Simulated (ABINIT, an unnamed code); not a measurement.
# TePb (Fm-3m): Bethe-Salpeter spectra with ABINIT, part 3 of 3

Aim: the absorption spectrum of TePb (Fm-3m) with electron-hole interaction, and what each part of the kernel does.

ABINIT 10.8.3 and the unnamed code; LDA and many-body steps on it, plane waves. Known limits of the many-body steps: not at the basis limit; model gap, bands may invert with spin-orbit coupling; mesh may overstate the screening; no spin-orbit coupling; coarse k mesh; bindings not settled in the k mesh.

So far. Step 12 (Empty states on the mesh, 6×6×6 mesh, 37 bands): On this mesh the gap is 0.862 eV.

## 14. Negative scissors

Level of this step: Bethe-Salpeter equation on LDA with a scissors shift, plane waves, norm-conserving pseudopotentials (ABINIT).

Contents of run.abi:

```
acell 3*1.0 Angstrom
rprim 
  -0.000000000000 3.231000000000 3.231000000000
  3.231000000000 0.000000000000 3.231000000000
  3.231000000000 3.231000000000 0.000000000000
ntypat 2
znucl 52 82
natom 2
typat 1 2
xred 
  0.500000000000 0.500000000000 0.500000000000
  0.000000000000 0.000000000000 0.000000000000
pp_dirpath "pseudos"
pseudos "Te.upf, Pb.upf"
ecut 39
ngkpt 4 4 4
nshiftk 1
shiftk 0 0 0
kptopt 1
chksymbreak 0
istwfk *1
occopt 1
irdwfk 1
optdriver 99
bs_calctype 1
mbpt_sciss -3.0 eV
bs_loband 21
nband 26
bs_exchange_term 1
bs_coulomb_term 11
bs_coupling 0
bs_algorithm 1
bs_freq_mesh 0 1 0.05 eV
zcut 0.15 eV
ecuteps 3.6
ecutwfn 19.5
inclvkb 2
irdscr 1
indata_prefix "in"
outdata_prefix "out"
tmpdata_prefix "tmp"
```

On the command line:

```
$ OMP_NUM_THREADS=1 mpirun -n 4 abinit run.abi > log
```

Numbers of over 12 decimals in the logs are rounded to 6 here.

The program printed:

```text
.Version 10.8.3 of ABINIT. v10.8.2 released Aug 2026.

 Symmetries : space group Fm -3 m (#225); Bravais cF (face-center cubic)
================================================================================
 Values of the parameters that define the memory need of the present run
     intxc =       0    ionmov =       0      iscf =       7    lmnmax =       6
     lnmax =       6     mgfft =      36  mpssoang =       3    mqgrid =    3001
     natom =       2  nloc_mem =       1    nspden =       1   nspinor =       1
    nsppol =       1      nsym =      48    n1xccc =    2501    ntypat =       2
    occopt =       1   xclevel =       1
-    mband =          26        mffmem =           1         mkmem =           2
       mpw =        1893          nfft =       46656          nkpt =           8
================================================================================
  Rough estimation (10% accuracy) of disk space for files :
================================================================================

--------------------------------------------------------------------------------
------------- Echo of variables that govern the present computation ------------
--------------------------------------------------------------------------------
 -outvars: echo values of preprocessed input variables --------
            acell      1.8897261259E+00  1.8897261259E+00  1.8897261259E+00 Bohr

     bs_algorithm           1
     bs_freq_mesh      0.00000000E+00  3.67493222E-02  1.83746611E-03 Hartree
        bs_loband          21
      chksymbreak           0
             ecut      1.95000000E+01 Hartree
          ecuteps      3.60000000E+00 Hartree
          ecutwfn      1.95000000E+01 Hartree
-          fftalg         312
           irdscr           1
[...]
q = (  0.000000  1.122084  0.000000) [r.l.u.]
 q = (  0.000000  0.000000  1.122084) [r.l.u.]
 q = (  0.000000  0.971753  0.971753) [r.l.u.]
 q = (  0.971753  0.000000  0.971753) [r.l.u.]
 q = (  0.971753  0.971753  0.000000) [r.l.u.]
 Number of electrons calculated from density =   45.8246; Expected =   46.0000
 average of density, n =  0.100661
 r_s =    1.3336
 omega_plasma =   30.6046 [eV]

. Writing resonant excitonic Hamiltonian on file out_BSR; file size=   0.00 [Gb].
 Direct diagonalization of the resonant excitonic Hamiltonian, Matrix size= 576
. Using LAPACK sequential version.
 Excitonic eigenvalues in eV up to n=   32
****************************************-926.80213-881.52148-774.30040-721.99804
-686.54149-657.38385-593.51398-549.94627-510.92089-469.28987-458.46183-427.66903
-417.83570-375.13750-369.78072-361.01453-332.93219-326.32919-304.30216-295.48287
-272.63197-257.43943-251.10127-240.51368-229.66449-214.32957-208.45472-204.53147

 First excitonic eigenvalue= ******* [eV]
 Last  excitonic eigenvalue= 2364.12 [eV]

 GW  direct gap       0.00  0.00 [eV]
 EXC direct gap       0.03  0.00 [eV]
 EXC binding energy  -0.03  0.00 [eV]

 Excitonic eigenvalues up to the GW energy gap [eV]

 Macroscopic dielectric function:
 omega [eV] <KS_RPA_nlf>  <GW_RPA_nlf>  <BSE>
   0.0000  45.0951   0.0000 -51.6236   0.0000  40.8658   0.0000
   0.0500  45.1563   0.4128 -52.3224  -0.6844  40.6213   2.1327
   0.1000  45.3410   0.8395 -53.9507  -2.4653  40.0957   3.9630
[...]
0.4000  49.3997   5.0361 -46.8673 -19.8282  37.1377  11.2545
   0.4500  50.5685   6.5227 -46.6958 -19.2981  37.3565  12.6893

 Writing KS-RPA macroscopic dielectric function without local fields to file: out_RPA_NLF_MDF
 Writing GW-RPA macroscopic dielectric function without local fields to file: out_GW_NLF_MDF
 Writing EXC Macroscopic dielectric function to file: out_EXC_MDF

--- !ERROR
message: |
    The integral of the imaginary of dielectric function is negative !!!

--- !ERROR
message: |
    The integral of the imaginary of dielectric function is negative !!!

--- from the log ---
The integral of the imaginary of dielectric function is negative !!!
```

The run stopped with an error.

The program's words: The integral of the imaginary of dielectric function is negative !!!

The fault put into this input: negative scissors.

## 15. The runs together

| run | mesh | transitions | broadening (eV) | direct gap (eV) | lowest state (eV) | binding (eV) | mesh cell's term (eV) | tallest peak (eV) | height |
| --- | --- | --- | --- | --- | --- | --- | --- | --- | --- |
| excitons | 4×4×4 | 768 | 0.15 | 0.768 | 0.730 | 0.038 | 0.057 | 1.30 | 84.2 |
| triplet (no exchange term) | 4×4×4 | 576 | 0.15 | 0.768 | 0.708 | 0.060 | 0.057 | - | - |
| beyond Tamm-Dancoff | 4×4×4 | 576 | 0.15 | 0.768 | 0.730 | 0.038 | 0.057 | 1.30 | 83.1 |
| model screening | 4×4×4 | 768 | 0.15 | 0.768 | - | - | 0.082 | 1.30 | 81.6 |
| shifted k mesh (4×4×4) | 4×4×4 | 768 | 0.15 | 1.143 | - | - | 0.082 | 1.80 | 87.5 |
| denser, shifted k mesh (6×6×6) | 6×6×6 | 2592 | 0.15 | 0.976 | - | - | 0.055 | 1.85 | 71.4 |

## 16. Outcome

* excitons: lowest state 0.730 eV (not settled in the k mesh)
* triplet (no exchange term): lowest state 0.708 eV (not settled in the k mesh)
* beyond Tamm-Dancoff: lowest state 0.730 eV (not settled in the k mesh)
* model screening: tallest peak 1.3 eV
* shifted k mesh (4×4×4): tallest peak 1.8 eV
* denser, shifted k mesh (6×6×6): tallest peak 1.9 eV

In words: On the 4×4×4 mesh the lowest exciton lies at 0.730 eV, 0.038 eV below the direct gap; one cell of the mesh carries a screened Coulomb term of 0.06 eV, so this binding is not shown settled. That state is dark or weak; the first strong one lies at 0.735 eV. Bindings below are those of the lowest state. Triplet (no exchange term), against «excitons (4×4×4)»: the lowest state moves by −0.022 eV (keys changed: nband, bs_exchange_term and bs_freq_mesh). Triplets are dark. Beyond Tamm-Dancoff, against «excitons (4×4×4)»: the lowest state stays within 0.01 eV (keys changed: nband, bs_coupling and bs_freq_mesh). Model screening, against «excitons (4×4×4)»: the tallest peak stays (keys changed: bs_coulomb_term, bs_algorithm, irdscr, mdf_epsinf, irdden, bs_haydock_niter and bs_haydock_tol). Shifted k mesh (4×4×4), against «model screening (4×4×4)»: the tallest peak goes from 1.30 eV to 1.80 eV (keys changed: shiftk, kptopt and ecuteps). Denser, shifted k mesh (6×6×6), against «shifted k mesh (4×4×4)»: the tallest peak goes from 1.80 eV to 1.85 eV (keys changed: ngkpt). For «beyond Tamm-Dancoff» the program prints the energy to 0.01 eV alone, so further digits and smaller shifts mean nothing. A rigid shift treats all transitions alike. In the G0W0 table the openings from the upper filled bands to the empty bands at the same k run from +0.11 to +0.60 eV (median +0.47), where the shift is +0.11 eV, so peaks stand off by such differences. Lines within a few meV of each other can be one level split by numerical noise, or distinct levels. Screening is static and electronic alone, and only transitions inside the band window count. Where an edge is built on 6p states of lead, bismuth or thallium, scalar-relativistic gaps usually stand too wide, by a few tenths to over one eV. The many-body steps are scalar-relativistic: spin-orbit coupling is not in them.

[Paths, hosts, dates, memory and timing lines, banners, echoed tables and standing remarks are left out of the program output.]

[Logs are printed without paths, hosts, clocks, repeated set-up lines and the standing remarks that a program may print on its own settings, such as how far it seeks lower states.]

[Runs of the session that timed out or met a known fault of the program may be left out.]

[Hosts, paths, dates, database ids (printed as entryN), source tags and the programs' standing remarks are cut or masked in the printed files.]

[G0W0 gaps are taken among the corrected bands and points alone; a level outside them can change the order at an edge.]

[Where the unnamed code stands beside ABINIT at settings called matched, ABINIT's density can come from a denser mesh and the files from another edition; pairs whose starting gaps differed by over 0.03 eV were left out, so agreement reads better than it is.]
